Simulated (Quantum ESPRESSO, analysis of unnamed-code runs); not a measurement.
# AlN (P6_3mc):C_N (−1), modes by finite differences (Quantum ESPRESSO)

Aim: the highest vibrational modes at C_N in AlN (P6_3mc), charge −1, from forces under small displacements. Model: a cell of 72 host atoms with 1 N taken out and 1 C put in.

Program: Quantum ESPRESSO 7.5. Level of theory: Quantum ESPRESSO plane-wave DFT, LDA, GBRV 1.5 LDA potentials; relaxation and finite-displacement force constants of a defect supercell. Results are calculated unless marked as measured.

## (1) Set-up

The cell holds 72 atoms: 36 Al, 35 N and 1 C. Its edges and angles: a = 9.277 Å, b = 9.277 Å, c = 9.906 Å, α = 90.0°, β = 90.0°, γ = 120.0°. It derives from AlN. Nearest the centre at fractional (0.556, 0.444, 0.440): C35 at 0.04 Å, Al58 at 1.88 Å, Al26 at 1.88 Å, Al34 at 1.90 Å, Al33 at 1.92 Å, N60 at 3.05 Å, N28 at 3.05 Å, N36 at 3.05 Å. The cell carries charge −1.

The host's cell was relaxed beforehand at this level; the supercell's shortest repeat is 9.3 Å, and it is sampled at the zone centre.

## (2) Relaxation

Harmonic modes want a structure without forces; the start is slightly displaced and has no symmetry.

Input file pw.in:

```
&CONTROL
  calculation = 'relax'
  prefix = 'pwscf'
  outdir = './tmp'
  pseudo_dir = './pseudo'
  tprnfor = .true.
  disk_io = 'low'
  nstep = 90
  forc_conv_thr = 0.00047
  etot_conv_thr = 0.0001
/
&SYSTEM
  ibrav = 0
  nat = 72
  ntyp = 3
  ecutwfc = 45
  ecutrho = 360
  nbnd = 152
  occupations = 'smearing'
  smearing = 'fd'
  degauss = 0.00073499
  tot_charge = -1
  nosym = .true.
/
&ELECTRONS
  conv_thr = 7d-08
  electron_maxstep = 100
  mixing_beta = 0.5
/
&IONS
  ion_dynamics = 'bfgs'
/
ATOMIC_SPECIES
Al    26.9815 al_lda_v1.uspp.F.UPF
N     14.0070 n_lda_v1.2.uspp.F.UPF
C     12.0110 c_lda_v1.2.uspp.F.UPF
CELL_PARAMETERS angstrom
   9.2774095709   -0.0000000020    0.0000000000
  -4.6387049355    8.0344724540    0.0000000000
   0.0000000000    0.0000000000    9.9064715423
ATOMIC_POSITIONS crystal
Al     0.2225030846    0.1116688545    0.2491642411
Al     0.1092467488    0.2213733734    0.4980778168
N      0.2235705263    0.1136132318    0.4396753896
N      0.1105651638    0.2231367365    0.1909610545
[... 4 atom lines left out ...]
Al     0.2223011674    0.4440954516    0.2457685489
[... 1 atom line left out ...]
N      0.2193022810    0.4435524994    0.4389390338
[... 1 atom line left out ...]
Al     0.2229951994    0.4460955596    0.7486956647
[... 11 atom lines left out ...]
Al     0.5547158743    0.1109294797    0.2514826541
Al     0.4452536463    0.2216113305    0.4990212466
N      0.5565732137    0.1139554711    0.4397725709
N      0.4442825776    0.2228804913    0.1902378039
[... 3 atom lines left out ...]
N      0.4461405131    0.2222121426    0.6913040051
Al     0.5537920190    0.4450916794    0.2470231160
Al     0.4408694388    0.5549871120    0.4982166942
C      0.5579162323    0.4486353034    0.4391613065
N      0.4436273722    0.5559390366    0.1911671718
Al     0.5550781066    0.4440599806    0.7506429726
[... 2 atom lines left out ...]
N      0.4439646755    0.5573703616    0.6907125184
Al     0.5551482384    0.7766743532    0.2493997356
[... 1 atom line left out ...]
N      0.5529043144    0.7793583568    0.4377767975
[... 1 atom line left out ...]
Al     0.5543326816    0.7749085747    0.7514707433
[... 4 atom lines left out ...]
Al     0.7784303094    0.2240255557    0.4995995057
[... 1 atom line left out ...]
N      0.7774403420    0.2215216170    0.1899665399
[... 3 atom lines left out ...]
N      0.7751119825    0.2189344789    0.6915334678
Al     0.8889176745    0.4445778221    0.2484402089
Al     0.7780096636    0.5545487127    0.4993629515
N      0.8859618153    0.4421740340    0.4424428811
N      0.7772301513    0.5561001108    0.1903695057
Al     0.8877014627    0.4434961030    0.7505333770
[... 2 atom lines left out ...]
N      0.7755765403    0.5529754830    0.6918584118
Al     0.8903201232    0.7775150804    0.2503998299
Al     0.7798171298    0.8904406741    0.5009744537
N      0.8895664268    0.7806061633    0.4385331264
N      0.7796321115    0.8898110391    0.1917434705
[... 3 atom lines left out ...]
N      0.7746083455    0.8893729896    0.6904878773
K_POINTS gamma
```

On the command line:

```console
OMP_NUM_THREADS=1 mpirun -n 4 pw.x -in pw.in > pw.out
```

Log:

```text
[shortened: banners, details of potentials and solvers, and blank lines are left out]
     gamma-point specific algorithms are used
     one sub-group per band group will be used
     scalapack distributed-memory algorithm (size of sub-group:  2*  2 procs)
     bravais-lattice index     =            0
     lattice parameter (alat)  =      17.5318  a.u.
     unit-cell volume          =    4983.1010 (a.u.)^3
     number of atoms/cell      =           72
     number of atomic types    =            3
     number of electrons       =       288.00
     number of Kohn-Sham states=          152
     kinetic-energy cutoff     =      45.0000  Ry
     charge density cutoff     =     360.0000  Ry
     scf convergence threshold =      7.0E-08
     mixing beta               =       0.5000
     number of iterations used =            8  plain     mixing
     energy convergence thresh.=      1.0E-04
     force convergence thresh. =      4.7E-04
     Exchange-correlation= SLA  PZ   NOGX NOGC
                           (   1   1   0   0   0   0   0)
     nstep                     =           90
     crystal axes: (cart. coord. in units of alat)
               a(1) = (   1.000000  -0.000000   0.000000 )
               a(2) = (  -0.500000   0.866025   0.000000 )
               a(3) = (   0.000000   0.000000   1.067806 )
     PseudoPot. # 1 for Al read from file:
     al_lda_v1.uspp.F.UPF
     Pseudo is Ultrasoft + core correction, Zval =  3.0
[...]
PseudoPot. # 2 for N  read from file:
     n_lda_v1.2.uspp.F.UPF
     Pseudo is Ultrasoft + core correction, Zval =  5.0
     PseudoPot. # 3 for C  read from file:
     c_lda_v1.2.uspp.F.UPF
     Pseudo is Ultrasoft + core correction, Zval =  4.0
     atomic species   valence    mass     pseudopotential
     Al                3.00    26.98150     Al( 1.00)
     N                 5.00    14.00700     N ( 1.00)
     C                 4.00    12.01100     C ( 1.00)
     No symmetry found
     site n.     atom                  positions (alat units)
         1        Al     tau(   1) = (   0.1666687   0.0967081   0.2660590  )
         2        Al     tau(   2) = (  -0.0014399   0.1917150   0.5318504  )
         3        N      tau(   3) = (   0.1667639   0.0983919   0.4694879  )
         4        N      tau(   4) = (  -0.0010032   0.1932421   0.2039093  )
[...]
number of k points=     1  Fermi-Dirac smearing, width (Ry)=  0.0007
                       cart. coord. in units 2pi/alat
        k(    1) = (   0.0000000   0.0000000   0.0000000), wk =   2.0000000
     Dense  grid:   287232 G-vectors     FFT dimensions: ( 108, 108, 120)
     Smooth grid:   101602 G-vectors     FFT dimensions: (  75,  75,  80)
     starting charge     286.9208, renormalised to     288.0000
     Self-consistent Calculation
     iteration #  1     ecut=    45.00 Ry     beta= 0.50
     total energy              =    -956.39991223 Ry
     estimated scf accuracy    <      21.88733875 Ry
     iteration #  2     ecut=    45.00 Ry     beta= 0.50
     total energy              =    -962.80419024 Ry
     estimated scf accuracy    <       2.09102836 Ry
     iteration #  3     ecut=    45.00 Ry     beta= 0.50
     total energy              =    -962.88262058 Ry
     estimated scf accuracy    <       0.22075363 Ry
[...]
c_bands:  1 eigenvalues not converged
[...]
c_bands:  1 eigenvalues not converged
[...]
[... 69 further cycles ...]
[...]
estimated scf accuracy    <       0.00000016 Ry
     iteration #  4     ecut=    45.00 Ry     beta= 0.50
     total energy              =    -963.00085506 Ry
     estimated scf accuracy    <       0.00000001 Ry
     iteration #  5     ecut=    45.00 Ry     beta= 0.50
     total energy              =    -963.00085506 Ry
     estimated scf accuracy    <          3.0E-09 Ry
     iteration #  6     ecut=    45.00 Ry     beta= 0.50
     End of self-consistent calculation
          k = 0.0000 0.0000 0.0000 ( 12749 PWs)   bands (ev):
    -8.1556  -7.2376  -7.1922  -6.9107  -6.8826  -6.8819  -6.8230  -6.8222
    -6.6446  -6.2015  -6.2008  -6.1921  -6.1916  -6.1435  -6.1429  -6.1086
    -6.1080  -6.0968  -6.0960  -6.0427  -5.8729  -5.7228  -5.5205  -5.4977
    -5.4776  -5.4775  -5.4018  -5.4017  -5.3392  -5.3291  -5.2944  -5.2939
[...]
the Fermi energy is    10.3017 ev
!    total energy              =    -963.00085501 Ry
     estimated scf accuracy    <          1.8E-10 Ry
     smearing contrib. (-TS)   =       0.00000000 Ry
     internal energy E=F+TS    =    -963.00085501 Ry
     The total energy is F=E-TS. E is the sum of the following terms:
     one-electron contribution =     -29.18749742 Ry
     hartree contribution      =     200.11975292 Ry
     xc contribution           =    -352.42466300 Ry
     ewald contribution        =    -781.50844751 Ry
     convergence has been achieved in   6 iterations
     Forces acting on atoms (cartesian axes, Ry/au):
     atom    1 type  1   force =    -0.00021491   -0.00026101    0.00006275
     atom    2 type  1   force =     0.00023044    0.00022692    0.00001848
     atom    3 type  2   force =    -0.00005822   -0.00018777   -0.00000877
     atom    4 type  2   force =    -0.00000327    0.00022728   -0.00013379
[...]
Total force =     0.002245     Total SCF correction =     0.000025
     Energy error            =      1.2E-05 Ry
     Gradient error          =      5.3E-04 Ry/Bohr
     number of scf cycles    =  12
     number of bfgs steps    =  11
     energy             old  =    -963.0008434862 Ry
     energy             new  =    -963.0008550073 Ry
     CASE: energy            _new < energy            _old
     new trust radius        =       0.0015704930 bohr
     new conv_thr            =       0.0000000007 Ry
ATOMIC_POSITIONS (crystal)
Al               0.2233863666        0.1118586918        0.2496248709
Al               0.1120261105        0.2229775306        0.4982853242
N                0.2196535506        0.1082773780        0.4406542958
N                0.1105999306        0.2222202469        0.1912813372
[...]
Self-consistent Calculation
     iteration #  1     ecut=    45.00 Ry     beta= 0.50
     total energy              =    -963.00086164 Ry
     estimated scf accuracy    <       0.00000502 Ry
     iteration #  2     ecut=    45.00 Ry     beta= 0.50
     total energy              =    -963.00086223 Ry
     estimated scf accuracy    <       0.00000051 Ry
     iteration #  3     ecut=    45.00 Ry     beta= 0.50
     total energy              =    -963.00086226 Ry
     estimated scf accuracy    <       0.00000009 Ry
     iteration #  4     ecut=    45.00 Ry     beta= 0.50
     total energy              =    -963.00086227 Ry
     estimated scf accuracy    <          9.5E-09 Ry
     iteration #  5     ecut=    45.00 Ry     beta= 0.50
     total energy              =    -963.00086228 Ry
     estimated scf accuracy    <          2.2E-09 Ry
     iteration #  6     ecut=    45.00 Ry     beta= 0.50
     End of self-consistent calculation
          k = 0.0000 0.0000 0.0000 ( 12749 PWs)   bands (ev):
    -8.1556  -7.2376  -7.1922  -6.9102  -6.8828  -6.8822  -6.8232  -6.8225
    -6.6440  -6.2007  -6.2006  -6.1923  -6.1918  -6.1438  -6.1433  -6.1086
    -6.1080  -6.0972  -6.0965  -6.0424  -5.8728  -5.7226  -5.5210  -5.4973
    -5.4774  -5.4772  -5.4021  -5.4018  -5.3389  -5.3295  -5.2946  -5.2942
[...]
the Fermi energy is    10.3015 ev
!    total energy              =    -963.00086228 Ry
     estimated scf accuracy    <          1.4E-10 Ry
     smearing contrib. (-TS)   =       0.00000000 Ry
     internal energy E=F+TS    =    -963.00086228 Ry
     The total energy is F=E-TS. E is the sum of the following terms:
     one-electron contribution =     -29.18699974 Ry
     hartree contribution      =     200.11947058 Ry
     xc contribution           =    -352.42465608 Ry
     ewald contribution        =    -781.50867703 Ry
     convergence has been achieved in   6 iterations
     Forces acting on atoms (cartesian axes, Ry/au):
     atom    1 type  1   force =    -0.00015746   -0.00013113    0.00006954
     atom    2 type  1   force =     0.00011638    0.00015907    0.00000080
     atom    3 type  2   force =    -0.00006627   -0.00021074   -0.00000419
     atom    4 type  2   force =    -0.00000429    0.00012637   -0.00011389
[...]
Total force =     0.001725     Total SCF correction =     0.000022
     Energy error            =      7.3E-06 Ry
     Gradient error          =      4.1E-04 Ry/Bohr
     bfgs converged in  13 scf cycles and  12 bfgs steps
     (criteria: energy <  1.0E-04 Ry, force <  4.7E-04 Ry/Bohr)
     End of BFGS Geometry Optimization
     Final energy             =    -963.0008622755 Ry
Begin final coordinates
ATOMIC_POSITIONS (crystal)
Al               0.2233863666        0.1118586918        0.2496248709
Al               0.1120261105        0.2229775306        0.4982853242
N                0.2196535506        0.1082773780        0.4406542958
N                0.1105999306        0.2222202469        0.1912813372
[...]
End final coordinates
   JOB DONE.
```

Run time: 5.5 min. Hardware: 4 MPI ranks of Intel Xeon Platinum 8259CL at 2.50GHz (Skylake/Cascade Lake), shared host; peak memory 1.4 GiB; 22 min of CPU time.

Relaxation path:

| step | energy less that of the first step (eV) |
| --- | --- |
| 0 | 0.0000 |
| 1 | -0.5520 |
| 2 | -0.6364 |
| 3 | -0.6596 |
| 4 | -0.6767 |
| 5 | -0.6848 |
| 6 | -0.6895 |
| 7 | -0.6916 |
| 8 | -0.6927 |
| 9 | -0.6931 |
| 10 | -0.6934 |
| 11 | -0.6935 |
| 12 | -0.6936 |

The atoms that moved most (Å):

| atom | dx | dy | dz | length |
| --- | --- | --- | --- | --- |
| Al37 | -0.002 | 0.003 | -0.088 | 0.088 |
| C35 | -0.008 | -0.033 | 0.044 | 0.055 |
| N64 | 0.033 | 0.037 | 0.017 | 0.052 |
| N39 | -0.004 | 0.016 | -0.045 | 0.048 |
| N59 | 0.035 | 0.026 | -0.018 | 0.047 |
| N27 | 0.004 | -0.046 | 0.009 | 0.047 |
| N36 | -0.005 | 0.003 | -0.046 | 0.047 |
| Al33 | 0.015 | -0.004 | 0.043 | 0.046 |

First to last step the energy falls by 0.694 eV; the largest move, 0.09 Å, is that of Al37.

## (3) Displaced atoms

Forces at +u and −u give one row of force constants by a central difference; the threshold is tighter, since small differences of forces are read.

5 atoms, the light atom and those nearest to it (Al26, Al33, Al34, C35 and Al58) are moved by ±0.015 Å along x, y and z, one at a time: 30 runs. The first:

Input file pw.in:

```
&CONTROL
  calculation = 'scf'
  prefix = 'pwscf'
  outdir = './tmp'
  pseudo_dir = './pseudo'
  tprnfor = .true.
  disk_io = 'low'
/
&SYSTEM
  ibrav = 0
  nat = 72
  ntyp = 3
  ecutwfc = 45
  ecutrho = 360
  nbnd = 152
  occupations = 'smearing'
  smearing = 'fd'
  degauss = 0.00073499
  tot_charge = -1
  nosym = .true.
/
&ELECTRONS
  conv_thr = 1d-09
  electron_maxstep = 100
  mixing_beta = 0.5
  startingpot = 'file'
  startingwfc = 'file'
/
ATOMIC_SPECIES
Al    26.9815 al_lda_v1.uspp.F.UPF
N     14.0070 n_lda_v1.2.uspp.F.UPF
C     12.0110 c_lda_v1.2.uspp.F.UPF
CELL_PARAMETERS angstrom
   9.2774095709   -0.0000000020    0.0000000000
  -4.6387049355    8.0344724540    0.0000000000
   0.0000000000    0.0000000000    9.9064715423
ATOMIC_POSITIONS crystal
Al     0.2233863666    0.1118586918    0.2496248709
Al     0.1120261105    0.2229775306    0.4982853242
[... 23 atom lines left out ...]
Al     0.4455073372    0.2221874973    0.4998209617
[... 6 atom lines left out ...]
Al     0.5551673107    0.4445833695    0.2514010886
Al     0.4437950162    0.5556953517    0.4998500190
C      0.5550515184    0.4445858822    0.4436019802
[... 1 atom line left out ...]
Al     0.5550583374    0.4444334889    0.7417374291
[... 20 atom lines left out ...]
Al     0.7774343642    0.5557413455    0.4998099852
[... 13 atom lines left out ...]
N      0.7772124660    0.8886914666    0.6903603519
K_POINTS gamma
```

Log:

```text
[shortened: banners, details of potentials and solvers, and blank lines are left out]
[banner, memory and clock lines left out]
     gamma-point specific algorithms are used
     one sub-group per band group will be used
     bravais-lattice index     =            0
     lattice parameter (alat)  =      17.5318  a.u.
     unit-cell volume          =    4983.1010 (a.u.)^3
     number of atoms/cell      =           72
     number of atomic types    =            3
     number of electrons       =       288.00
     number of Kohn-Sham states=          152
     kinetic-energy cutoff     =      45.0000  Ry
     charge density cutoff     =     360.0000  Ry
     scf convergence threshold =      1.0E-09
     mixing beta               =       0.5000
     number of iterations used =            8  plain     mixing
     Exchange-correlation= SLA  PZ   NOGX NOGC
                           (   1   1   0   0   0   0   0)
     crystal axes: (cart. coord. in units of alat)
[...]
The initial density is read from file :
     ./tmp/pwscf.save/charge-density
     Self-consistent Calculation
     iteration #  1     ecut=    45.00 Ry     beta= 0.50
     total energy              =    -963.00037972 Ry
     estimated scf accuracy    <       0.00091210 Ry
     iteration #  2     ecut=    45.00 Ry     beta= 0.50
[...]
total energy              =    -963.00069316 Ry
     estimated scf accuracy    <          1.2E-09 Ry
     iteration # 10     ecut=    45.00 Ry     beta= 0.50
[...]
k = 0.0000 0.0000 0.0000 ( 12749 PWs)   bands (ev):
    -8.1556  -7.2376  -7.1924  -6.9102  -6.8845  -6.8812  -6.8244  -6.8209
[...]
the Fermi energy is    10.3013 ev
!    total energy              =    -963.00069316 Ry
     estimated scf accuracy    <          1.5E-10 Ry
[...]
convergence has been achieved in  10 iterations
     Forces acting on atoms (cartesian axes, Ry/au):
     atom    1 type  1   force =    -0.00018965   -0.00010134    0.00123362
[...]
Total force =     0.013975     Total SCF correction =     0.000014
```

Wall time 35 s (4 MPI ranks); peak memory 0.76 GiB; 2.4 min of CPU time.

Force on C35 when it is itself moved (eV/Å):

| move | Fx | Fy | Fz |
| --- | --- | --- | --- |
| −x | 0.4102 | -0.0100 | -0.0069 |
| +x | -0.4038 | -0.0099 | -0.0066 |
| −y | 0.0031 | 0.4120 | -0.0068 |
| +y | 0.0032 | -0.4012 | -0.0068 |
| −z | 0.0030 | -0.0022 | 0.3401 |
| +z | 0.0033 | -0.0023 | -0.3262 |

The 30 runs took 16 min together.

## (4) The modes

The force constants among the moved atoms are symmetrised, corrected on the diagonal by the sum over all atoms, weighted by the masses and diagonalised.

Frequencies (cm⁻¹): 320, 341, 341, 415, 415, 435, 449, 459, 459, 472, 472, 560, 781, 859, 860.

The highest, neighbours within 1.3 cm⁻¹ together:

| mode (cm⁻¹) | modes | mostly on | share |
| --- | --- | --- | --- |
| 859 | 2 | C35 | 0.80 |
| 781 | 1 | C35 | 0.79 |
| 560 | 1 | 4 Al atoms | 1.00 |
| 472 | 2 | 3 Al atoms | 1.00 |
| 459 | 2 | 4 Al atoms | 1.00 |
| 449 | 1 | 4 Al atoms | 1.00 |
| 435 | 1 | 3 Al atoms | 1.00 |
| 415 | 2 | 4 Al atoms | 1.00 |

With one mass changed (modes that lie mostly on that atom and can be followed):

| atom | new mass (u) | mode (cm⁻¹) | with the new mass (cm⁻¹) | old over new |
| --- | --- | --- | --- | --- |
| C35 | 13.003 | 860 | 833 | 1.032 |
| C35 | 13.003 | 859 | 833 | 1.032 |
| C35 | 13.003 | 781 | 757 | 1.031 |

## (5) Results

| Item | Value |
| --- | --- |
| atoms displaced | 5 |
| highest modes | 859 (2 modes), 781, 560, 472 (2 modes) cm⁻¹ |
| highest mode lies on | C35, share 0.80 |

What this shows: The highest mode lies at 859 cm⁻¹, with a share of 0.80 on C35. In the relaxed cell the nearest neighbours of C35 are Al34 at 1.87 Å, Al58 at 1.87 Å and Al26 at 1.87 Å. A mass of 13.00 u on C35 moves the 860 cm⁻¹ mode to 833 cm⁻¹, a ratio of 1.032 against 1.040 for the atom alone on a fixed wall. The host's spectrum isn't part of this session; modes inside it are discrete here only because the other atoms are held. The runs told in this session's steps took 22 min of wall time together, on 4 MPI ranks. Limits: harmonic modes at zero temperature, one cell at the zone centre, and LDA's own bond lengths, which move frequencies by a few per cent; hydrogen in a bridge or a short hydrogen bond is strongly anharmonic, and modes on the outer displaced atoms depend on the cut.

[Logs are printed without paths, hosts, clocks, repeated set-up lines and the standing remarks that a program may print on its own settings, such as how far it seeks lower states.]

[Hosts, paths, dates, database ids (printed as entryN), source tags and the programs' standing remarks are cut or masked in the printed files.]
